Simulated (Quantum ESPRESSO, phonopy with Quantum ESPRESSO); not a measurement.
# MgO (Periclase): linear response and finite displacements, part 3 of 4

Do displaced supercells give the phonons of MgO (Periclase) that linear response gives?

Quantum ESPRESSO 7.5; DFT LDA, scalar-relativistic, plane waves, PseudoDojo norm-conserving pseudopotentials.

So far, highest frequency (cm⁻¹): step 7 (interpolated phonon bands) 718. The relaxed cell has a = 4.160 Å (conventional setting).

The database entry behind the starting cell differs from later determinations by our own check (about 0.1 % long), so it need not match the best structure at ambient conditions.

## 8. Density of states

Sums over the zone need many more wavevectors than were solved, so the interpolation is sampled on a dense mesh.

Contents of matdyn.in:

```
&INPUT
  asr    = 'simple'
  flfrc  = 'x.fc'
  dos    = .true.
  fldos  = 'x.dos'
  nk1    = 19
  nk2    = 19
  nk3    = 19
  deltaE = 1.0
/
```

Run with:

```console
> matdyn.x -in matdyn.in > matdyn.out
```

Numbers of over 12 decimals in the logs are rounded to 6 here.

Log:

```text
[banner, memory and clock lines left out]
Program MATDYN v.7.5

 mass for atomic type   1 not given; uses mass from file x.fc
 mass for atomic type   2 not given; uses mass from file x.fc
```

Run time: 13 s. Hardware: 1 thread of Intel Xeon at 2.60GHz (Ice Lake), shared host.

Numbers from this step:

```yaml
share_of_modes_beyond_3i_cm_minus1_on_the_dense_interpolated_mesh: 0
```

The phonon density of states has structure finer than the step of the table below, so its rows give means over 20 cm⁻¹, whole bins alone (the curve runs from 0 to 716 cm⁻¹). Peaks (cm⁻¹: height): total 284.0: 0.0355, 420.0: 0.0347, 448.0: 0.0363, 476.0: 0.0198, 552.0: 0.00962; Mg 284.0: 0.0318, 420.0: 0.0154, 448.0: 0.0157; O 412.0: 0.0210, 440.0: 0.0211, 476.0: 0.0124, 552.0: 0.00873.

Tetrahedra. Table of phonon density of states by wavenumber; means over each step; values in 1/cm⁻¹/cell:

```
wavenumber (cm⁻¹)    total       Mg        O
               20   1.0e-5   6.0e-6   2.0e-6
               40   5.2e-5   3.1e-5   2.1e-5
               60   1.7e-4   1.1e-4   7.2e-5
               80   3.6e-4   2.2e-4   1.4e-4
              100   5.8e-4   3.6e-4   2.2e-4
              120   8.9e-4   5.5e-4   3.4e-4
              140  0.00128   8.1e-4   4.7e-4
              160  0.00179  0.00115   6.5e-4
              180  0.00246  0.00161   8.5e-4
              200  0.00336  0.00226  0.00109
              220  0.00464  0.00325  0.00139
              240  0.00664  0.00490  0.00174
              260   0.0107  0.00846  0.00219
              280   0.0250   0.0219  0.00314
              300   0.0180   0.0156  0.00248
              320   0.0116  0.00987  0.00169
              340  0.00921  0.00769  0.00152
              360  0.00863  0.00661  0.00203
              380   0.0193  0.00574   0.0136
              400   0.0248  0.00719   0.0176
              420   0.0308   0.0130   0.0178
              440   0.0302   0.0118   0.0184
              460   0.0196  0.00768   0.0119
              480   0.0150  0.00546  0.00950
              500  0.00445  0.00214  0.00230
              520  0.00825  0.00140  0.00686
              540  0.00929   9.2e-4  0.00837
              560  0.00762  0.00107  0.00655
              580  0.00605  0.00144  0.00462
              600  0.00479  0.00149  0.00331
              620  0.00405  0.00142  0.00264
              640  0.00347  0.00129  0.00218
              660  0.00292  0.00112  0.00179
              680  0.00230   9.0e-4  0.00140
              700  0.00151   6.0e-4   9.1e-4
```

## 9. Zone-centre analysis

A rigid shift of the crystal must cost nothing, but grids and finite bases break this; the acoustic sum rule is imposed before the matrix is diagonalised again. With Born charges the intensities follow, and the static dielectric tensor.

Contents of dynmat.in:

```
&INPUT
  fildyn = 'x.dyn1'
  asr    = 'simple'
  fileig = 'dynmat.eig'
  lperm  = .true.
/
```

Run with:

```console
> dynmat.x -in dynmat.in > dynmat.out
```

Log:

```text
[banner, memory and clock lines left out]
Program DYNMAT v.7.5

     Reading Dynamical Matrix from file x.dyn1
     ...Force constants read
     ...epsilon and Z* read
     A direction for q was not specified:TO-LO splitting will be absent

     Polarizability (A^3 units)
     multiply by 0.580174 for Clausius-Mossotti correction
         3.109888   -0.000000    0.000000
         0.000000    3.109888    0.000000
        -0.000000    0.000000    3.109888

     IR activities are in (D/A)^2/amu units

# mode   [cm-1]    [THz]      IR
    1     -0.00   -0.0000    0.0000
    2     -0.00   -0.0000    0.0000
    3      0.00    0.0000    0.0000
    4    409.15   12.2662    9.2963
    5    409.15   12.2662    9.2963
    6    409.15   12.2662    9.2963

Electronic dielectric permittivity tensor (relative, adimensional)
         3.170865   -0.000000    0.000000
         0.000000    3.170865    0.000000
        -0.000000    0.000000    3.170865

 ... with zone-center polar mode contributions
         9.749970    0.000000    0.000000
         0.000000    9.749970    0.000000
         0.000000    0.000000    9.749970
```

The job ended after 0.6 s (1 thread).

This step gave:

| Item | Value |
| --- | --- |
| highest optical zone-centre mode (no LO-TO term) | 409.1 cm⁻¹ |
| lowest optical zone-centre mode | 409.1 cm⁻¹ |
| mean static dielectric constant | 9.75 |

Unit eigenvectors of the mass-weighted matrix after the sum rule; no LO-TO term. Modes at Γ, with each element's share of the kinetic energy:

```
mode  frequency (cm⁻¹)  symmetry  Mg %  O %
   1               0.0  acoustic    60   40
   2               0.0  acoustic    60   40
   3               0.0  acoustic    60   40
   4             409.2       T1u    40   60
   5             409.2       T1u    40   60
   6             409.2       T1u    40   60
```

Displacements in mode 5 (409.2 cm⁻¹), the largest set to 1:
```
Mg1  0.00  0.00 -0.66
O2   0.00  0.00  1.00
```

Degenerate modes summed, no LO-TO term. Infrared lines, with heights relative to the strongest:

```
position (cm⁻¹)  lines merged  label  IR intensity, relative
            409             3    T1u                     100
```

Static dielectric tensor (ions relaxed, fixed cell):

```
9.75 0.00 0.00
0.00 9.75 0.00
0.00 0.00 9.75
```

The rule moves no optical mode by more than 0.1 cm⁻¹.

## 10. Sum rules set otherwise: a sum rule for molecules or wires on a crystal

This rule also removes rotations, which suits wires and not a crystal; it is tried to see the harm.

Contents of dynmat.in:

```
&INPUT
  fildyn = 'x.dyn1'
  asr    = 'one-dim'
  fileig = 'dynmat.eig'
  lperm  = .true.
/
```

Run with:

```console
> dynmat.x -in dynmat.in > dynmat.out
```

Log:

```text
[banner, memory and clock lines left out]
Program DYNMAT v.7.5

     Reading Dynamical Matrix from file x.dyn1
     ...Force constants read
     ...epsilon and Z* read
asr rotation axis in 1D system=    3
     Acoustic Sum Rule: || Z*(ASR) - Z*(orig)|| =    2.788407E+00
     Acoustic Sum Rule: ||dyn(ASR) - dyn(orig)||=    2.445090E-01
     A direction for q was not specified:TO-LO splitting will be absent

     Polarizability (A^3 units)
     multiply by 0.580174 for Clausius-Mossotti correction
         3.109888   -0.000000    0.000000
         0.000000    3.109888    0.000000
        -0.000000    0.000000    3.109888

     IR activities are in (D/A)^2/amu units

# mode   [cm-1]    [THz]      IR
    1     -0.00   -0.0000    0.0000
    2     -0.00   -0.0000    0.0000
    3     -0.00   -0.0000    0.0000
    4      0.00    0.0000    0.0000
    5    409.17   12.2665    9.2963
    6    409.17   12.2665    9.2963

Electronic dielectric permittivity tensor (relative, adimensional)
         3.170865   -0.000000    0.000000
         0.000000    3.170865    0.000000
        -0.000000    0.000000    3.170865

 ... with zone-center polar mode contributions
         6.460207   -3.289342    0.000000
        -3.289342    6.460207   -0.000000
         0.000000   -0.000000    9.749549
```

Wall time 0.58 s (1 thread).

The program raised no error, yet the settings are not those of a careful run.

The fault: a sum rule for molecules or wires on a crystal; 1 optical mode is projected out to zero frequency, as if it were a rotation, and the static dielectric tensor is spoilt.

For a crystal the rule has to be 'simple' or 'crystal'.

Zone-centre frequencies as printed; negative means imaginary. Modes:

```
mode  frequency (cm⁻¹)
   1                 0
   2                 0
   3                 0
   4                 0
   5             409.2
   6             409.2
```

## 11. Sum rules set otherwise (asr crystal)

The rule can be imposed in more than one way; the choices should agree where the raw error is small.

Contents of dynmat.in:

```
&INPUT
  fildyn = 'x.dyn1'
  asr    = 'crystal'
  fileig = 'dynmat.eig'
  lperm  = .true.
/
```

Run with:

```console
> dynmat.x -in dynmat.in > dynmat.out
```

Log:

```text
[banners, grids, parts of the stress and lines that vanish by symmetry left out]
[banner, memory and clock lines left out]
Program DYNMAT v.7.5

     Reading Dynamical Matrix from file x.dyn1
     ...Force constants read
     ...epsilon and Z* read
     Acoustic Sum Rule: || Z*(ASR) - Z*(orig)|| =    5.310629E-04
     Acoustic Sum Rule: ||dyn(ASR) - dyn(orig)||=    7.995598E-05
     A direction for q was not specified:TO-LO splitting will be absent

     Polarizability (A^3 units)
     multiply by 0.580174 for Clausius-Mossotti correction
         3.109888   -0.000000    0.000000
         0.000000    3.109888    0.000000
[...]
IR activities are in (D/A)^2/amu units

# mode   [cm-1]    [THz]      IR
    1     -0.00   -0.0000    0.0000
    2     -0.00   -0.0000    0.0000
    3     -0.00   -0.0000    0.0000
    4    409.17   12.2665    9.2963
    5    409.17   12.2665    9.2963
    6    409.17   12.2665    9.2963

Electronic dielectric permittivity tensor (relative, adimensional)
[...]
... with zone-center polar mode contributions
[...]
0.000000    9.749549    0.000000
         0.000000    0.000000    9.749549
```

Wall time 0.58 s (1 thread).

Read from the output:

- highest optical zone-centre mode (no LO-TO term): 409.2 cm⁻¹
- lowest optical zone-centre mode: 409.2 cm⁻¹
- mean static dielectric constant: 9.749

Zone-centre frequencies as printed; negative means imaginary. Modes:

```
mode  frequency (cm⁻¹)
   1                 0
   2                 0
   3                 0
   4             409.2
   5             409.2
   6             409.2
```

Against the first rule no mode moves by more than 0.1 cm⁻¹.

## 12. The LO-TO splitting (1 0 0)

A longitudinal polar mode sets up a macroscopic field that stiffens it; the term hangs on the direction from which q goes to zero.

Contents of dynmat.in:

```
&INPUT
  fildyn = 'x.dyn1'
  asr    = 'simple'
  fileig = 'dynmat.eig'
  q(1)   = 1.0
  q(2)   = 0.0
  q(3)   = 0.0
/
```

Run with:

```console
> dynmat.x -in dynmat.in > dynmat.out
```

Log:

```text
[banner, memory and clock lines left out]
Program DYNMAT v.7.5

     Reading Dynamical Matrix from file x.dyn1
     ...Force constants read
     ...epsilon and Z* read

     Polarizability (A^3 units)
     multiply by 0.580174 for Clausius-Mossotti correction
         3.109888   -0.000000    0.000000
         0.000000    3.109888    0.000000
        -0.000000    0.000000    3.109888

     IR activities are in (D/A)^2/amu units

# mode   [cm-1]    [THz]      IR
    1     -0.00   -0.0000    0.0000
    2      0.00    0.0000    0.0000
    3      0.00    0.0000    0.0000
    4    409.15   12.2662    9.2963
    5    409.15   12.2662    9.2963
    6    717.46   21.5090    9.2963
```

Elapsed: 0.58 s, on 1 thread.

Numbers from this step:

```
highest mode moved by the LO-TO term : 717.5 cm⁻¹
```

Zone-centre frequencies as printed; negative means imaginary. Modes:

```
mode  frequency (cm⁻¹)
   1                 0
   2                 0
   3                 0
   4             409.1
   5             409.1
   6             717.5
```

The field moves one mode, from 409 to 718 cm⁻¹; the others stay.

## 13. The dispersion under another sum rule (asr all)

The sum rule corrects the force constants themselves, so it can shift branches at any wavevector, low ones most.

Contents of matdyn.in:

```
&INPUT
  asr              = 'all'
  flfrc            = 'x.fc'
  flfrq            = 'x.freq'
  flvec            = 'x.modes'
  q_in_band_form   = .true.
  q_in_cryst_coord = .true.
/
8
  0.0000000   0.0000000   0.0000000   8  ! GAMMA
  0.0000000   0.5000000   0.5000000   8  ! X
  0.0000000   0.6250000   0.3750000   1  ! U
 -0.3750000   0.3750000   0.0000000   8  ! K
  0.0000000   0.0000000   0.0000000   8  ! GAMMA
  0.0000000   0.5000000   0.0000000   8  ! L
 -0.2500000   0.5000000   0.2500000   8  ! W
  0.0000000   0.5000000   0.5000000   1  ! X
```

Run with:

```console
> matdyn.x -in matdyn.in > matdyn.out
```

Log:

```text
[banner, memory and clock lines left out]
Program MATDYN v.7.5

 mass for atomic type   1 not given; uses mass from file x.fc
 mass for atomic type   2 not given; uses mass from file x.fc

     WARNING: To use asr = 'all' for infrared-active solids, i.e., solids with nonzero
     Born effective charge, one must set read_lr = .true. in the matdyn.x input. Also,
     the flfrc file must have been constructed with write_lr = .true. in the q2r.x input.
     If the system is infrared inactive and you have nonzero Born effective charge due to
     numerical noise, you can ignore this warning.

 Norm of the difference between old and new effective charges:    1.8485e-16

 Huang before:    1   1   1   2,   residual stress:   0.000000
 Huang before:    1   1   1   3,   residual stress:   0.000000
 Huang before:    1   1   2   2,   residual stress:  -0.000000
 Huang before:    1   1   2   3,   residual stress:  -0.000000
 Huang before:    1   1   3   3,   residual stress:  -0.000000
 Huang before:    1   2   1   3,   residual stress:  -0.000000
 Huang before:    1   2   2   2,   residual stress:   0.000000
 Huang before:    1   2   2   3,   residual stress:   0.000000
 Huang before:    1   2   3   3,   residual stress:  -0.000000
 Huang before:    1   3   2   2,   residual stress:  -0.000000
 Huang before:    1   3   2   3,   residual stress:  -0.000000
 Huang before:    1   3   3   3,   residual stress:  -0.000000
 Huang before:    2   2   2   3,   residual stress:  -0.000000
 Huang before:    2   2   3   3,   residual stress:  -0.000000
 Huang before:    2   3   3   3,   residual stress:   0.000000

 Norm of the difference between old and new force-constants:   2.82687e-05

   You are using asr="all", please consider citing C. Lin, S. Ponc\'e and N. Marzari, npj Comput Mater 8, 236 (2022).
```

Elapsed: 0.6 s, on 1 thread.

At the labelled points the branches move by no more than 0.2 cm⁻¹. The log warns that this rule wants the long-range part of the force constants stored apart (write_lr, read_lr) in a polar crystal, which was not done.

## 14. Forces on displaced supercells

Forces on all atoms of a supercell with one atom moved give a row of the force constants; symmetry keeps the number of cells small.

phonopy's generate_displacements, with the cell and distance of the script printed below, gave the displaced supercells; each was written as a pw.x input.

Contents of disp-001.in:

```
&CONTROL
  calculation = 'scf'
  prefix      = 'x'
  outdir      = './tmp'
  pseudo_dir  = './pseudo'
  tprnfor     = .true.
/
&SYSTEM
  ibrav       = 0
  nat         = 16
  ntyp        = 2
  ecutwfc     = 84.0
  occupations = 'fixed'
  nbnd        = 66
/
&ELECTRONS
  conv_thr         = 1.0d-10
  mixing_beta      = 0.7
  electron_maxstep = 100
/
ATOMIC_SPECIES
 Mg     24.3050  Mg.upf
 O      15.9990  O.upf
CELL_PARAMETERS angstrom
    -4.160325130    0.000000000    4.160325130
     0.000000000    4.160325130    4.160325130
    -4.160325130    4.160325130    0.000000000
ATOMIC_POSITIONS crystal
 Mg     0.001699643   0.000000000   0.000000000
 Mg     0.500000000   0.000000000   0.000000000
 Mg     0.000000000   0.500000000   0.000000000
 Mg     0.500000000   0.500000000   0.000000000
 Mg     0.000000000   0.000000000   0.500000000
 Mg     0.500000000   0.000000000   0.500000000
 Mg     0.000000000   0.500000000   0.500000000
 Mg     0.500000000   0.500000000   0.500000000
 O      0.250000000   0.250000000   0.250000000
 O      0.750000000   0.250000000   0.250000000
 O      0.250000000   0.750000000   0.250000000
 O      0.750000000   0.750000000   0.250000000
 O      0.250000000   0.250000000   0.750000000
 O      0.750000000   0.250000000   0.750000000
 O      0.250000000   0.750000000   0.750000000
 O      0.750000000   0.750000000   0.750000000
K_POINTS automatic
 5 5 5 0 0 0
```

Run with:

```console
> OMP_NUM_THREADS=1 pw.x -in disp-001.in > disp-001.out
```

Log:

```text
[banners, grids, parts of the stress and lines that vanish by symmetry left out]
[banner, memory and clock lines left out]
Program PWSCF v.7.5

[...]
kinetic-energy cutoff     =      84.0000  Ry
     charge density cutoff     =     336.0000  Ry
     scf convergence threshold =      1.0E-10
[...]
Exchange-correlation= SLA  PW   NOGX NOGC
                           (   1   4   0   0   0   0   0)
[...]
4 Sym. Ops. (no inversion) found
[...]
number of k points=    27
[...]
End of self-consistent calculation
[...]
highest occupied, lowest unoccupied level (ev):     8.1562   13.2175
!    total energy              =   -1214.68149049 Ry
[...]
convergence has been achieved in  12 iterations
[...]
atom    1 type  1   force =     0.00336168    0.00000000   -0.00336168
     atom    2 type  1   force =    -0.00128832   -0.00000000    0.00128832
     atom    3 type  1   force =     0.00011368    0.00091487    0.00037335
     atom    4 type  1   force =    -0.00037335   -0.00091487   -0.00011368
     atom    5 type  1   force =    -0.00037335    0.00091487   -0.00011368
     atom    6 type  1   force =     0.00011368   -0.00091487    0.00037335
     atom    7 type  1   force =     0.00054151    0.00000000   -0.00054151
     atom    8 type  1   force =    -0.00046156    0.00000000    0.00046156
     atom    9 type  2   force =     0.00004240   -0.00000101   -0.00004240
     atom   10 type  2   force =    -0.00021012   -0.00000250    0.00021012
     atom   11 type  2   force =    -0.00046021   -0.00000000    0.00021056
     atom   12 type  2   force =    -0.00020953   -0.00000000    0.00041822
     atom   13 type  2   force =    -0.00021056    0.00000000    0.00046021
     atom   14 type  2   force =    -0.00041822   -0.00000000    0.00020953
     atom   15 type  2   force =    -0.00021012    0.00000250    0.00021012
     atom   16 type  2   force =     0.00004240    0.00000101   -0.00004240
     Total force =     0.005659     Total SCF correction =     0.000001

     XML data file, charge density, pseudopotentials, collected wavefunctions
```

Run time: 7.3 min. Hardware: 1 thread.

Read from the output:

```
gap on the k-mesh : 5.061 eV
```

## 15. Displaced cells

disp-002.in, as its differences from disp-001.in of step 14:

```diff
@@ -28,3 +28,3 @@
 ATOMIC_POSITIONS crystal
- Mg     0.001699643   0.000000000   0.000000000
+ Mg     0.000000000   0.000000000   0.000000000
  Mg     0.500000000   0.000000000   0.000000000
@@ -36,3 +36,3 @@
  Mg     0.500000000   0.500000000   0.500000000
- O      0.250000000   0.250000000   0.250000000
+ O      0.251699643   0.250000000   0.250000000
  O      0.750000000   0.250000000   0.250000000
```

Run with:

```console
> OMP_NUM_THREADS=1 pw.x -in disp-002.in > disp-002.out
```

Log:

```text
[banners, grids, parts of the stress and lines that vanish by symmetry left out]
[banner, memory and clock lines left out]
Program PWSCF v.7.5

[...]
kinetic-energy cutoff     =      84.0000  Ry
     charge density cutoff     =     336.0000  Ry
     scf convergence threshold =      1.0E-10
[...]
Exchange-correlation= SLA  PW   NOGX NOGC
                           (   1   4   0   0   0   0   0)
[...]
4 Sym. Ops. (no inversion) found ( 2 have fractional translation)
[...]
number of k points=    27
[...]
End of self-consistent calculation
[...]
highest occupied, lowest unoccupied level (ev):     8.1559   13.2175
!    total energy              =   -1214.68149243 Ry
[...]
convergence has been achieved in  13 iterations
[...]
atom    1 type  1   force =     0.00004247    0.00000222   -0.00004247
     atom    2 type  1   force =    -0.00021014    0.00000084    0.00021014
     atom    3 type  1   force =    -0.00041695    0.00000000    0.00020985
     atom    4 type  1   force =    -0.00021026    0.00000000    0.00046132
     atom    5 type  1   force =    -0.00020985    0.00000000    0.00041695
     atom    6 type  1   force =    -0.00046132    0.00000000    0.00021026
     atom    7 type  1   force =    -0.00021014   -0.00000084    0.00021014
     atom    8 type  1   force =     0.00004247   -0.00000222   -0.00004247
     atom    9 type  2   force =     0.00321640    0.00000000   -0.00321640
     atom   10 type  2   force =    -0.00094135    0.00000000    0.00094135
     atom   11 type  2   force =     0.00007015    0.00052488    0.00041639
     atom   12 type  2   force =    -0.00041639   -0.00052488   -0.00007015
     atom   13 type  2   force =    -0.00041639    0.00052488   -0.00007015
     atom   14 type  2   force =     0.00007015   -0.00052488    0.00041639
     atom   15 type  2   force =     0.00010849   -0.00000000   -0.00010849
     atom   16 type  2   force =    -0.00005734   -0.00000000    0.00005734
     Total force =     0.005044     Total SCF correction =     0.000001

     XML data file, charge density, pseudopotentials, collected wavefunctions
```

The job ended after 7.8 min (1 thread).

This step gave:

* gap on the k-mesh: 5.062 eV

(Part 3 of 4 ends here.)

[Host names and launcher messages were left out of these logs when they were recorded.]

[Logs are printed without paths, hosts, clocks, repeated set-up lines and the standing remarks that a program may print on its own settings, such as how far it seeks lower states.]

[Hosts, paths, dates, database ids (printed as entryN), source tags and the programs' standing remarks are cut or masked in the printed files.]
